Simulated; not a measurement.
**Mg_B (0) in a 54-atom cell of BP (F-43m)**

Aim: the structure, spin and electronic states of Mg_B in BP (F-43m) with charge 0. The model is a cell of 54 host atoms with 1 B taken out and 1 Mg put in.

Method: plane-wave PAW DFT, r2SCAN; relaxation and single points of a defect supercell.

## 1. Starting point

The cell holds 54 atoms: 26 B, 27 P and 1 Mg. Its edges and angles: a = 9.623 Å, b = 9.623 Å, c = 9.623 Å, α = 60.0°, β = 60.0°, γ = 60.0°. It derives from BP (space group F-43m). Nearest the centre at fractional (0.667, 0.333, 0.667): Mg47 at 0.00 Å, P22 at 1.96 Å, P40 at 1.96 Å, P24 at 1.96 Å, P28 at 1.96 Å, B41 at 3.21 Å, B35 at 3.21 Å, B29 at 3.21 Å.

Screening for the image-charge correction: ε∞ = 9.31, ε0 = 9.42, computed on the host (DFPT, PBEsol, on the r2SCAN cell), and a cell off the functional's own equilibrium shifts the ionic part.

The cell's shortest repeat is 9.6 Å.

The run is spin-polarised, with the moment locked to 1 μB.

## 2. Geometry, r2SCAN

Each atom starts 0.05 Å or so off its site in a random direction: a symmetric start keeps its symmetry, and would miss off-centre moves and Jahn–Teller distortions. Forces are taken on a 2×2×2 shifted mesh. The electron count is odd, so at least one spin is unpaired; this run locks the moment at 1 μB.

File q0_M1.relax/input.yaml:

```yaml
crystal:
  lattice:
    - [0.0, 6.80455623, 6.80455623]
    - [6.80455623, 0.0, 6.80455623]
    - [6.80455623, 6.80455623, 0.0]
  atoms:
    - { symbol: B, position: [0.0, 0.0, 0.0] }
    - { symbol: P, position: [0.25, 0.25, 0.25] }
    - { symbol: B, position: [0.0, 0.0, 0.33333333] }
    - { symbol: P, position: [0.25, 0.25, 0.58333333] }
    - { symbol: B, position: [0.0, 0.0, 0.66666667] }
    - { symbol: P, position: [0.25, 0.25, 0.91666667] }
    - { symbol: B, position: [0.0, 0.33333333, 0.0] }
    - { symbol: P, position: [0.25, 0.58333333, 0.25] }
    - { symbol: B, position: [0.0, 0.33333333, 0.33333333] }
    - { symbol: P, position: [0.25, 0.58333333, 0.58333333] }
    - { symbol: B, position: [0.0, 0.33333333, 0.66666667] }
    - { symbol: P, position: [0.25, 0.58333333, 0.91666667] }
    - { symbol: B, position: [0.0, 0.66666667, 0.0] }
    - { symbol: P, position: [0.25, 0.91666667, 0.25] }
    - { symbol: B, position: [0.0, 0.66666667, 0.33333333] }
    - { symbol: P, position: [0.25, 0.91666667, 0.58333333] }
    - { symbol: B, position: [0.0, 0.66666667, 0.66666667] }
    - { symbol: P, position: [0.25, 0.91666667, 0.91666667] }
    - { symbol: B, position: [0.33333333, 0.0, 0.0] }
    - { symbol: P, position: [0.58333333, 0.25, 0.25] }
    - { symbol: B, position: [0.33333333, 0.0, 0.33333333] }
    - { symbol: P, position: [0.58333333, 0.25, 0.58333333] }
    - { symbol: B, position: [0.33333333, 0.0, 0.66666667] }
    - { symbol: P, position: [0.58333333, 0.25, 0.91666667] }
    - { symbol: B, position: [0.33333333, 0.33333333, 0.0] }
    - { symbol: P, position: [0.58333333, 0.58333333, 0.25] }
    - { symbol: B, position: [0.33333333, 0.33333333, 0.33333333] }
    - { symbol: P, position: [0.58333333, 0.58333333, 0.58333333] }
    - { symbol: B, position: [0.33333333, 0.33333333, 0.66666667] }
    - { symbol: P, position: [0.58333333, 0.58333333, 0.91666667] }
    - { symbol: B, position: [0.33333333, 0.66666667, 0.0] }
    - { symbol: P, position: [0.58333333, 0.91666667, 0.25] }
    - { symbol: B, position: [0.33333333, 0.66666667, 0.33333333] }
    - { symbol: P, position: [0.58333333, 0.91666667, 0.58333333] }
    - { symbol: B, position: [0.33333333, 0.66666667, 0.66666667] }
    - { symbol: P, position: [0.58333333, 0.91666667, 0.91666667] }
    - { symbol: B, position: [0.66666667, 0.0, 0.0] }
    - { symbol: P, position: [0.91666667, 0.25, 0.25] }
    - { symbol: B, position: [0.66666667, 0.0, 0.33333333] }
    - { symbol: P, position: [0.91666667, 0.25, 0.58333333] }
    - { symbol: B, position: [0.66666667, 0.0, 0.66666667] }
    - { symbol: P, position: [0.91666667, 0.25, 0.91666667] }
    - { symbol: B, position: [0.66666667, 0.33333333, 0.0] }
    - { symbol: P, position: [0.91666667, 0.58333333, 0.25] }
    - { symbol: B, position: [0.66666667, 0.33333333, 0.33333333] }
    - { symbol: P, position: [0.91666667, 0.58333333, 0.58333333] }
    - { symbol: Mg, position: [0.66666667, 0.33333333, 0.66666667] }
    - { symbol: P, position: [0.91666667, 0.58333333, 0.91666667] }
    - { symbol: B, position: [0.66666667, 0.66666667, 0.0] }
    - { symbol: P, position: [0.91666667, 0.91666667, 0.25] }
    - { symbol: B, position: [0.66666667, 0.66666667, 0.33333333] }
    - { symbol: P, position: [0.91666667, 0.91666667, 0.58333333] }
    - { symbol: B, position: [0.66666667, 0.66666667, 0.66666667] }
    - { symbol: P, position: [0.91666667, 0.91666667, 0.91666667] }
  host:
    repeats: [3, 3, 3]
    atoms:
      - { symbol: B, position: [0.0, 0.0, 0.0] }
      - { symbol: P, position: [0.75, 0.75, 0.75] }
basis:
  ecutwfc: 500
  xc_grid: 2
hamiltonian:
  xc: r2scan
  pseudopotentials: { kind: paw, paw: { folder: soft_1 } }
kpoints:
  mp_grid: { grid: [2, 2, 2], shift: [0.5, 0.5, 0.5] }
magnetization:
  spin_polarized: true
  initial_magnetization: 1
  spin_locking: { lock_magnetization: hard }
scf:
  occupations: { method: fixed }
  max_iter: 80
output:
  forces: true
  charged_corrections:
    epsilon: 9.31
    static_epsilon: 9.42
    defect_position: [0.666667, 0.333333, 0.666667]
relax:
  f_tol: 0.02
  max_steps: 80
  random_displacement: { amplitude: 0.05, seed: 8131 }
checkpoint:
  write: "../q0_M1.relax.run"
  compress: false
  write_wavefunctions: true
  write_every: 100000
```

Started as:

```console
$ dft run input.yaml --threads 4 --pin off --max-ram 7536MiB --backend cpu --events-out ev --progress --plain --runs-dir out
```

Numbers of over 12 decimals in the logs are rounded to 6 here.

Output:

```text
[... repeated set-up lines and file paths are left out, and long positions are rounded to six places ...]
Warning: This run holds its total moment fixed (magnetization.spin_locking.lock_magnetization: hard) and mixes its density by anderson or broyden (scf.mixing.algorithm, typed or taken by auto). [...]
Engine: dft, aarch64-unknown-linux-gnu
Pseudopotentials: kind: paw
Pseudopotential: B, paw, valence charge 3, recommended cutoff 500 eV (meta_gga), soft_1/B.paw
Pseudopotential: P, paw, valence charge 5, recommended cutoff 500 eV (meta_gga), soft_1/P.paw
Pseudopotential: Mg, paw, valence charge 10, recommended cutoff 500 eV (meta_gga), soft_1/Mg.paw
Functional definition: r2SCAN
  parameter k0 = 0.174
  parameter k1 = 0.065
  parameter a1 = 4.9479
  exchange = r2scan_x(k0 = k0, k1 = k1, a1 = a1)
  correlation = r2scan_c
Crystal: 54 atoms, lattice volume = 630.129 Å³
Basis set: ecut = 500 eV, 16049 PW (Γ), exchange–correlation on 144×144×144 points (8 copies of the dense FFT grid, shifted against one another)
Bands: 166, of which v1, the nominal top of the filled ones, is band 112 counted from 1 (111 counted from 0)
Symmetry: 1 space group operations
k-points: 4 of 8 (time reversal used)
Non-local potential: B, projectors of the file, l = 0: 2, l = 1: 2, l = 2: 1
Non-local potential: P, projectors of the file, l = 0: 2, l = 1: 2, l = 2: 1
Non-local potential: Mg, projectors of the file, l = 0: 3, l = 1: 2, l = 2: 1
PAW form: soft (Blöchl's): semilocal exchange-correlation on the pseudo side does not see the compensation charge
PAW frozen core: B, regenerated for the run's functional (the file was generated under x = pbe(κ = 0.804, μ = 0.219515), c = pbe(β = 0.066725))
PAW frozen core: P, regenerated for the run's functional (the file was generated under x = pbe(κ = 0.804, μ = 0.219515), c = pbe(β = 0.066725))
PAW frozen core: Mg, regenerated for the run's functional (the file was generated under x = pbe(κ = 0.804, μ = 0.219515), c = pbe(β = 0.066725))
PAW one-centre angular grid: B, 302 points (default); XC on 223 of its mesh's 2233 points in the sphere
PAW one-centre angular grid: P, 302 points (default); XC on 160 Gauss nodes
PAW one-centre angular grid: Mg, 302 points (default); XC on 224 Gauss nodes
Initial density: superposition of atomic densities (chi_scale 0.1, normalization cell, long waves kept (reshape's long-wave potential 0.14 eV rms))
Starting moments: Σ|m| = 1 μB on 54 of 54 sites
Initial wavefunctions: pseudopotential atomic-orbital guess
Functional: x = r2scan, c = r2scan; τ floored in thin density (d = 2e-4 eV/Å³)
SCF iter   1: F=—  HF=-26520.168196 eV  |F-HF|=—  |Δ(HF+E_count)|=         —  Δρ=4.26e-2 (↑4.26e-2 ↓4.17e-2)  dr2=5.31e1  dr2_τ=1.35e0  dr2_m=4.97e-3  M=1.000 μB ∫|m|=1.001 μB  β_m=1.20  ethr=3.10e-3  ⟨swp⟩=6.8  Hψ=5081  notcnv=0  defer=410
preconditioner: auto → Resta (q_TF=auto, 2.295 Å⁻¹)  ε∞=4.5  [insulator: Δε(μ)=0.123 eV  Ē_g=11.640 eV  n_scr=136 (ndim 8)  ℏωp=21.7 eV  f_vac=0.000  ε∞_Penn≈4.5]
spin=Collinear: Resta preconditioning applied to the charge; magnetization (m = ρ↑ − ρ↓) channel mixes plain (no charge-response kernel on spin).
SCF iter   2: F=—  HF=-26513.110978 eV  |F-HF|=—  |Δ(HF+E_count)|=    7.06e0  Δρ=2.95e-2 (↑2.95e-2 ↓2.92e-2)  dr2=2.39e1  dr2_τ=4.60e-2  dr2_m=1.03e-3  M=1.000 μB ∫|m|=1.074 μB  β_m=1.20  ethr=3.10e-3  ⟨swp⟩=3.4  Hψ=2096  notcnv=0  defer=416  κ⁻¹=1.0e0(r=1)
SCF iter   3: F=—  HF=-26509.490885 eV  |F-HF|=—  |Δ(HF+E_count)|=    3.62e0  Δρ=1.03e-2 (↑1.00e-2 ↓1.03e-2)  dr2=2.47e0  dr2_τ=9.80e-3  dr2_m=1.59e-3  M=1.000 μB ∫|m|=1.115 μB  β_m=1.20  ethr=3.10e-3  ⟨swp⟩=3.8  Hψ=1996  notcnv=0  defer=408  κ⁻¹=5.3e-2(r=2)
SCF iter   4: F=—  HF=-26509.422920 eV  |F-HF|=—  |Δ(HF+E_count)|=   6.80e-2  Δρ=5.56e-3 (↑5.56e-3 ↓5.55e-3)  dr2=8.69e-1  dr2_τ=2.56e-3  dr2_m=1.54e-4  M=1.000 μB ∫|m|=1.086 μB  β_m=1.20  ethr=1.11e-3  ⟨swp⟩=2.4  Hψ=1661  notcnv=0  defer=415  κ⁻¹=6.9e-3(r=3)
SCF iter   5: F=—  HF=-26509.395083 eV  |F-HF|=—  |Δ(HF+E_count)|=   2.78e-2  Δρ=1.26e-3 (↑1.09e-3 ↓1.26e-3)  dr2=7.60e-2  dr2_τ=7.48e-4  dr2_m=4.51e-4  M=1.000 μB ∫|m|=1.069 μB  β_m=1.20  ethr=3.90e-4  ⟨swp⟩=3.5  Hψ=2125  notcnv=0  defer=419  κ⁻¹=1.8e-4(r=4)
SCF iter   6: F=—  HF=-26509.386843 eV  |F-HF|=—  |Δ(HF+E_count)|=   8.24e-3  Δρ=9.85e-4 (↑9.85e-4 ↓9.70e-4)  dr2=1.84e-2  dr2_τ=1.70e-4  dr2_m=4.29e-5  M=1.000 μB ∫|m|=1.077 μB  β_m=1.20  ethr=3.41e-5  ⟨swp⟩=3.9  Hψ=1888  notcnv=0  defer=420  κ⁻¹=1.6e-4(r=5)
SCF iter   7: F=—  HF=-26509.390258 eV  |F-HF|=—  |Δ(HF+E_count)|=   3.41e-3  Δρ=3.51e-4 (↑3.51e-4 ↓3.41e-4)  dr2=1.49e-3  dr2_τ=4.06e-5  dr2_m=3.24e-5  M=1.000 μB ∫|m|=1.077 μB  β_m=1.20  ethr=8.27e-6  ⟨swp⟩=2.4  Hψ=1668  notcnv=0  defer=420  κ⁻¹=2.9e-5(r=6)
SCF iter   8: F=—  HF=-26509.390868 eV  |F-HF|=—  |Δ(HF+E_count)|=   6.10e-4  Δρ=2.28e-4 (↑2.21e-4 ↓2.28e-4)  dr2=6.50e-4  dr2_τ=1.54e-5  dr2_m=4.20e-6  M=1.000 μB ∫|m|=1.075 μB  β_m=1.20  ethr=6.66e-7  ⟨swp⟩=3.0  Hψ=2188  notcnv=0  defer=420  κ⁻¹=9.3e-6(r=7)
SCF iter   9: F=—  HF=-26509.391205 eV  |F-HF|=—  |Δ(HF+E_count)|=   3.37e-4  Δρ=6.09e-5 (↑6.09e-5 ↓5.76e-5)  dr2=5.10e-5  dr2_τ=4.72e-7  dr2_m=3.88e-6  M=1.000 μB ∫|m|=1.076 μB  β_m=1.20  ethr=2.91e-7  ⟨swp⟩=2.0  Hψ=1718  notcnv=0  defer=420  κ⁻¹=2.2e-6(r=8)
SCF iter  10: F=—  HF=-26509.391236 eV  |F-HF|=—  |Δ(HF+E_count)|=   3.16e-5  Δρ=1.65e-5 (↑1.52e-5 ↓1.65e-5)  dr2=5.29e-6  dr2_τ=1.43e-7  dr2_m=1.53e-7  M=1.000 μB ∫|m|=1.076 μB  β_m=1.20  ethr=4.48e-9  ⟨swp⟩=5.0  Hψ=4127  notcnv=0  κ⁻¹=3.1e-7(r=8)
SCF iter  11: F=-26509.391233 eV  HF=-26509.391235 eV  |F-HF|=1.39e-6  |Δ(HF+E_count)|=   1.50e-6  Δρ=8.85e-6 (↑8.85e-6 ↓8.41e-6)  dr2=1.59e-6  dr2_τ=5.34e-8  dr2_m=1.75e-8  M=1.000 μB ∫|m|=1.076 μB  ethr=2.37e-9  ⟨swp⟩=4.0  Hψ=3411  notcnv=0
SCF 1 converged in 11 iterations: F = -26509.391233 eV  dr2 = 1.59e-6
  greatest PAW one-centre occupation: 1.000 electrons in one spin orbital (limit 2), on the Mg atom at site 46 (counted from 0), in its partial waves of l = 1
relax step   1: F+E_penalty+E_count = -26509.39123321 eV  Δ(F+E_penalty+E_count) = +0.000e0 eV  max|allowed force component| = 6.492e0 eV/Å  Δτ_max = 0.0000 Å  (11 SCF iters, dr2 threshold 1.00e-5 eV, accepted)
[... the SCF cycles and remarks between the steps are left out from here to the last step ...]
relax step   2: F+E_penalty+E_count = -26514.56485537 eV  Δ(F+E_penalty+E_count) = -5.174e0 eV  max|allowed force component| = 1.963e0 eV/Å  Δτ_max = 0.1990 Å  (8 SCF iters, dr2 threshold 1.00e-4 eV, accepted)
relax step   3: F+E_penalty+E_count = -26515.19863020 eV  Δ(F+E_penalty+E_count) = -6.338e-1 eV  max|allowed force component| = 1.955e0 eV/Å  Δτ_max = 0.2000 Å  (11 SCF iters, dr2 threshold 1.00e-4 eV, accepted)
relax step   4: F+E_penalty+E_count = -26515.61934432 eV  Δ(F+E_penalty+E_count) = -4.207e-1 eV  max|allowed force component| = 1.776e-1 eV/Å  Δτ_max = 0.1045 Å  (11 SCF iters, dr2 threshold 1.00e-4 eV, accepted)
relax step   5: F+E_penalty+E_count = -26515.62550582 eV  Δ(F+E_penalty+E_count) = -6.161e-3 eV  max|allowed force component| = 1.170e-1 eV/Å  Δτ_max = 0.0317 Å  (11 SCF iters, dr2 threshold 1.97e-6 eV, accepted)
relax step   6: F+E_penalty+E_count = -26515.62856682 eV  Δ(F+E_penalty+E_count) = -3.061e-3 eV  max|allowed force component| = 3.944e-2 eV/Å  Δτ_max = 0.0226 Å  (11 SCF iters, dr2 threshold 8.56e-7 eV, accepted)
relax step   7: F+E_penalty+E_count = -26515.62906307 eV  Δ(F+E_penalty+E_count) = -4.963e-4 eV  max|allowed force component| = 1.529e-2 eV/Å  Δτ_max = 0.0115 Å  (11 SCF iters, accepted)
relax step   8: F+E_penalty+E_count = -26515.61188071 eV  Δ(F+E_penalty+E_count) = +1.718e-2 eV  max|allowed force component| = 3.209e-1 eV/Å  Δτ_max = 0.0135 Å  (11 SCF iters, rejected (line search))
Initial density: read from a saved state, or passed on in memory by an earlier SCF of this step, an earlier step, the calling program or the single point that the run made first
iter 1 solved again at ethr=1.58e-7 eV; its pass at ethr=3.10e-3 eV (dr2=3.53e-4 eV) is discarded
SCF iter   1: F=—  HF=-26515.629290 eV  |F-HF|=—  |Δ(HF+E_count)|=         —  Δρ=4.34e-7 (↑4.34e-7 ↓4.11e-7)  dr2=4.55e-9  dr2_τ=3.62e-11  dr2_m=1.32e-10  M=1.000 μB ∫|m|=1.087 μB  β_m=1.20  ethr=1.58e-7  ⟨swp⟩=5.5  Hψ=8587  notcnv=0  defer=416
eigensolver tolerance schedule: the retry pair's looser diagonalisation over-reported the residual by 77636.10 of it (diagonalisation noise at an unbounded share of the residual, at the tolerance the schedule requests for it); [...]
SCF iter   2: F=—  HF=-26515.629063 eV  |F-HF|=—  |Δ(HF+E_count)|=   2.27e-4  Δρ=2.15e-7 (↑2.15e-7 ↓2.12e-7)  dr2=1.08e-9  dr2_τ=2.42e-11  dr2_m=5.86e-11  M=1.000 μB ∫|m|=1.087 μB  β_m=1.20  ethr=2.04e-12  ⟨swp⟩=6.2  Hψ=4838  notcnv=0  κ⁻¹=1.0e0(r=1)
SCF iter   3: F=-26515.629063 eV  HF=-26515.629063 eV  |F-HF|=4.37e-11  |Δ(HF+E_count)|=  2.47e-10  Δρ=1.51e-7 (↑1.51e-7 ↓1.47e-7)  dr2=5.74e-10  dr2_τ=3.18e-12  dr2_m=4.61e-12  M=1.000 μB ∫|m|=1.087 μB  ethr=1.00e-12  ⟨swp⟩=1.0  Hψ=2324  notcnv=0
SCF 9 converged in 3 iterations: F = -26515.629063 eV  dr2 = 5.74e-10
relax step   9: F+E_penalty+E_count = -26515.62906307 eV  Δ(F+E_penalty+E_count) = -1.310e-10 eV  max|allowed force component| = 1.530e-2 eV/Å  Δτ_max = 0.0000 Å  (3 SCF iters, accepted)
NSCF: frozen V_eff on 4 k-points
the band table was solved once a step of the walk had ended and its energy, with any forces and stress, was formed, with the checks that follow a solve (8513 applications of the Hamiltonian). They found nothing against the state; [...]
iter 1 solved again at ethr=1.00e-12 eV; its pass at ethr=3.10e-3 eV (dr2=5.44e-10 eV) is discarded
SCF iter   1: F=—  HF=-26515.629063 eV  |F-HF|=—  |Δ(HF+E_count)|=         —  Δρ=1.51e-7 (↑1.51e-7 ↓1.47e-7)  dr2=5.71e-10  dr2_τ=3.19e-12  dr2_m=5.03e-12  M=1.000 μB ∫|m|=1.087 μB  β_m=1.20  ethr=1.00e-12  ⟨swp⟩=2.2  Hψ=4434  notcnv=0
SCF iter   2: F=-26515.629063 eV  HF=-26515.629063 eV  |F-HF|=2.91e-11  |Δ(HF+E_count)|=  5.09e-11  Δρ=1.10e-7 (↑1.10e-7 ↓1.05e-7)  dr2=2.71e-10  dr2_τ=1.34e-12  dr2_m=1.69e-12  M=1.000 μB ∫|m|=1.087 μB  ethr=1.00e-12  ⟨swp⟩=2.0  Hψ=1392  notcnv=0
SCF 10 converged in 2 iterations: F = -26515.629063 eV  dr2 = 2.71e-10
NSCF: frozen V_eff on 4 k-points
the band table was solved once a step of the walk had ended and its energy, with any forces and stress, was formed, with the checks that follow a solve (4929 applications of the Hamiltonian). They found nothing against the state; [...]
SCF converged after 2 iterations
Stability not checked: this state was not tested for a lower state beside it, because the mixer in use, unlike msr1, does not test its closes by its own steps (another_mixer; see scf.mixing.algorithm and scf.lower_state_search)
Magnetization: 1.0000 μB (112.0000 up, 111.0000 down)
Absolute magnetization: 1.0878 μB (∫|ρ↑−ρ↓|, with the PAW one-centre terms)
Spin contamination: 0.0027 ħ² per cell (⟨S²⟩ above its minimum at these occupations)
Per-site moments (μB) at R_I (Å): [(0.000480251, 0.809246), (0.017511, 0.795091), (0.000570903, 0.809394), [... 51 left out ...]
Free energy (F): -26515.629063 eV
Harris-Foulkes:  -26515.629063 eV  (|F-HF|=2.91e-11)
Internal energy: -26515.629063 eV  (E = F + TS)
E sigma→0 (E₀):  -26515.629063 eV
Fermi energy:    9.790204 (↑ 9.583350, ↓ 9.790204) eV
--- Per-component energies (eV) ---
  E_band       = 209.103196
  E_kinetic    = 3304.821453
  E_local      = -3460.514270  (includes V_loc(G=0)·N_el)
  E_nonlocal   = 1241.720864
  E_hartree    = 1133.298948
  E_xc         = -2742.560913
  E_vxc        = -2949.650505  (∫ρ·V_xc dr)
  E_paw        = -17655.922037  (= ΣΔE_a)
  E_vpaw       = -328.148459  (= ΣTr[D̂ρ^β])
  E_aug_tail   = -0.000012  (compensation charges beyond the density's cutoff)
  E_vtau       = 134.276154  (kinetic-family band-sum trace: ∫τ·v_τ [+ j·A + Jᵃ·Aᵃ] dr)
  E_ewald      = -8333.514649
  E_core_change = -2.958447  (= ΣΔE_core)
  E_smearing   = -0.000000  (= −TS)
  E_closure    = 0.000000  (closes the sum)
  Σ components = -26515.629063   (vs F -26515.629063, Δ=0.00e0)
--- Forces (eV/Å), atoms counted from 1 ---
  atom   1  B      0.00064468    -0.00109715     0.00115768
  atom   2  P      0.00248770     0.00060852     0.00266218
  [... 19 atoms left out ...]
  atom  22  P      0.00515183     0.00236340     0.00552645
  [... 1 atom left out ...]
  atom  24  P      0.01357733     0.00786998     0.00780144
  atom  25  B     -0.00467666    -0.00318308    -0.00431010
  [... 2 atoms left out ...]
  atom  28  P      0.01105871     0.00631126     0.01537576
  atom  29  B      0.00406026    -0.00197559    -0.00152312
  [... 5 atoms left out ...]
  atom  35  B     -0.00148677    -0.00482027    -0.00341846
  [... 4 atoms left out ...]
  atom  40  P      0.00813963     0.00664483     0.01472615
  atom  41  B     -0.00268575     0.00419518    -0.00283957
  [... 3 atoms left out ...]
  atom  45  B     -0.00234627    -0.00151480     0.00340679
  [... 1 atom left out ...]
  atom  47  Mg    -0.00998758    -0.00332143    -0.01376999
  [... 7 atoms left out ...]
  max |Σ_I F_I| component: 4.23e-3 eV/Å
--- Band table (eV; the first three rows and the last of 8) ---
  k-point 0 ↑: bands = ["-67.5342", "-32.6801", "-32.6666", "-32.6382", [... 158 left out ...] "15.6362", "15.8526", "15.8557", "16.0507"]
  k-point 1 ↑: bands = ["-67.5342", "-32.6801", "-32.6666", "-32.6382", [... 158 left out ...] "15.6777", "15.8536", "15.8938", "15.9263"]
  [... further k-points left out ...]
--- Relaxed structure (9 steps of the walk, 8 accepted, 0 SCFs on fresh bases) ---
  F+E_penalty+E_count = -26515.62906307 eV   max|allowed force component| = 1.530e-2 eV/Å
  atoms:
    - { symbol: B, position: [-8.587799824491353e-5, -0.001195, 0.000769] }
    - { symbol: P, position: [0.248900, 0.250466, 0.249383] }
    [... 19 atoms left out ...]
    - { symbol: P, position: [0.572905, 0.238880, 0.573651] }
    [... 1 atom left out ...]
    - { symbol: P, position: [0.570610, 0.236524, 0.955342] }
    - { symbol: B, position: [0.328827, 0.332512, 0.004077] }
    [... 2 atoms left out ...]
    - { symbol: P, position: [0.569548, 0.623352, 0.570410] }
    - { symbol: B, position: [0.329850, 0.331704, 0.666830] }
    [... 5 atoms left out ...]
    - { symbol: B, position: [0.328725, 0.668211, 0.668055] }
    [... 4 atoms left out ...]
    - { symbol: P, position: [0.955724, 0.236068, 0.571003] }
    - { symbol: B, position: [0.666009, -0.004361, 0.666883] }
    [... 3 atoms left out ...]
    - { symbol: B, position: [0.665907, 0.331682, 0.330706] }
    [... 1 atom left out ...]
    - { symbol: Mg, position: [0.668035, 0.334846, 0.668090] }
    [... 7 atoms left out ...]
```

Run time: 11 min. Hardware: 4 threads of Arm Neoverse V2, shared host; peak memory 3.6 GiB; 43 min of CPU time.

Relaxation path:

| step | energy less that of the first step (eV) | largest force component (eV/Å) |
| --- | --- | --- |
| 1 | 0.0000 | 6.4920 |
| 2 | -5.1736 | 1.9626 |
| 3 | -5.8074 | 1.9549 |
| 4 | -6.2281 | 0.1776 |
| 5 | -6.2343 | 0.1170 |
| 6 | -6.2373 | 0.0394 |
| 7 | -6.2378 | 0.0153 |
| 8 | -6.2206 | 0.3209 |
| 9 | -6.2378 | 0.0153 |

Relaxation step 8 was tried and not accepted.

The atoms that moved most (Å, from the sites as typed, ahead of the random displacement, the mean shift of all atoms taken out):

| atom | dx | dy | dz | length |
| --- | --- | --- | --- | --- |
| P28 | 0.186 | -0.185 | 0.185 | 0.321 |
| P40 | -0.177 | 0.179 | 0.178 | 0.308 |
| P24 | 0.173 | 0.173 | -0.171 | 0.299 |
| P22 | -0.140 | -0.140 | -0.140 | 0.242 |
| B43 | 0.030 | 0.031 | -0.004 | 0.044 |
| B11 | -0.003 | 0.032 | 0.029 | 0.043 |
| B53 | 0.030 | 0.000 | 0.029 | 0.042 |
| B45 | -0.028 | -0.026 | -0.009 | 0.039 |

The largest force component ends at 0.0153 eV/Å, within the tolerance of 0.02 eV/Å. The energy fell by 6.24 eV, counted from the randomly displaced start.

Neighbours of Mg47 at the end:

| atom | distance (Å) |
| --- | --- |
| P22 | 2.244 |
| P24 | 2.257 |
| P40 | 2.261 |
| P28 | 2.267 |
| B53 | 3.216 |
| B11 | 3.221 |
| B43 | 3.225 |
| B51 | 3.234 |
| B35 | 3.237 |
| B9 | 3.241 |
| B5 | 3.248 |
| B25 | 3.249 |
| B37 | 3.253 |
| B45 | 3.272 |
| B29 | 3.276 |
| B41 | 3.280 |

[end of part 1 of 2]

[Logs are printed without paths, hosts, clocks, repeated set-up lines and the standing remarks that a program may print on its own settings, such as how far it seeks lower states.]

[Hosts, paths, dates, database ids (printed as entryN), source tags and the programs' standing remarks are cut or masked in the printed files.]

[A defect's name tells the site on which it was built; relaxed atoms can leave that site.]

[For some hosts the program warned that the k-mesh of the response run may be too coarse for force constants and the static dielectric constant; such warnings are not shown here.]
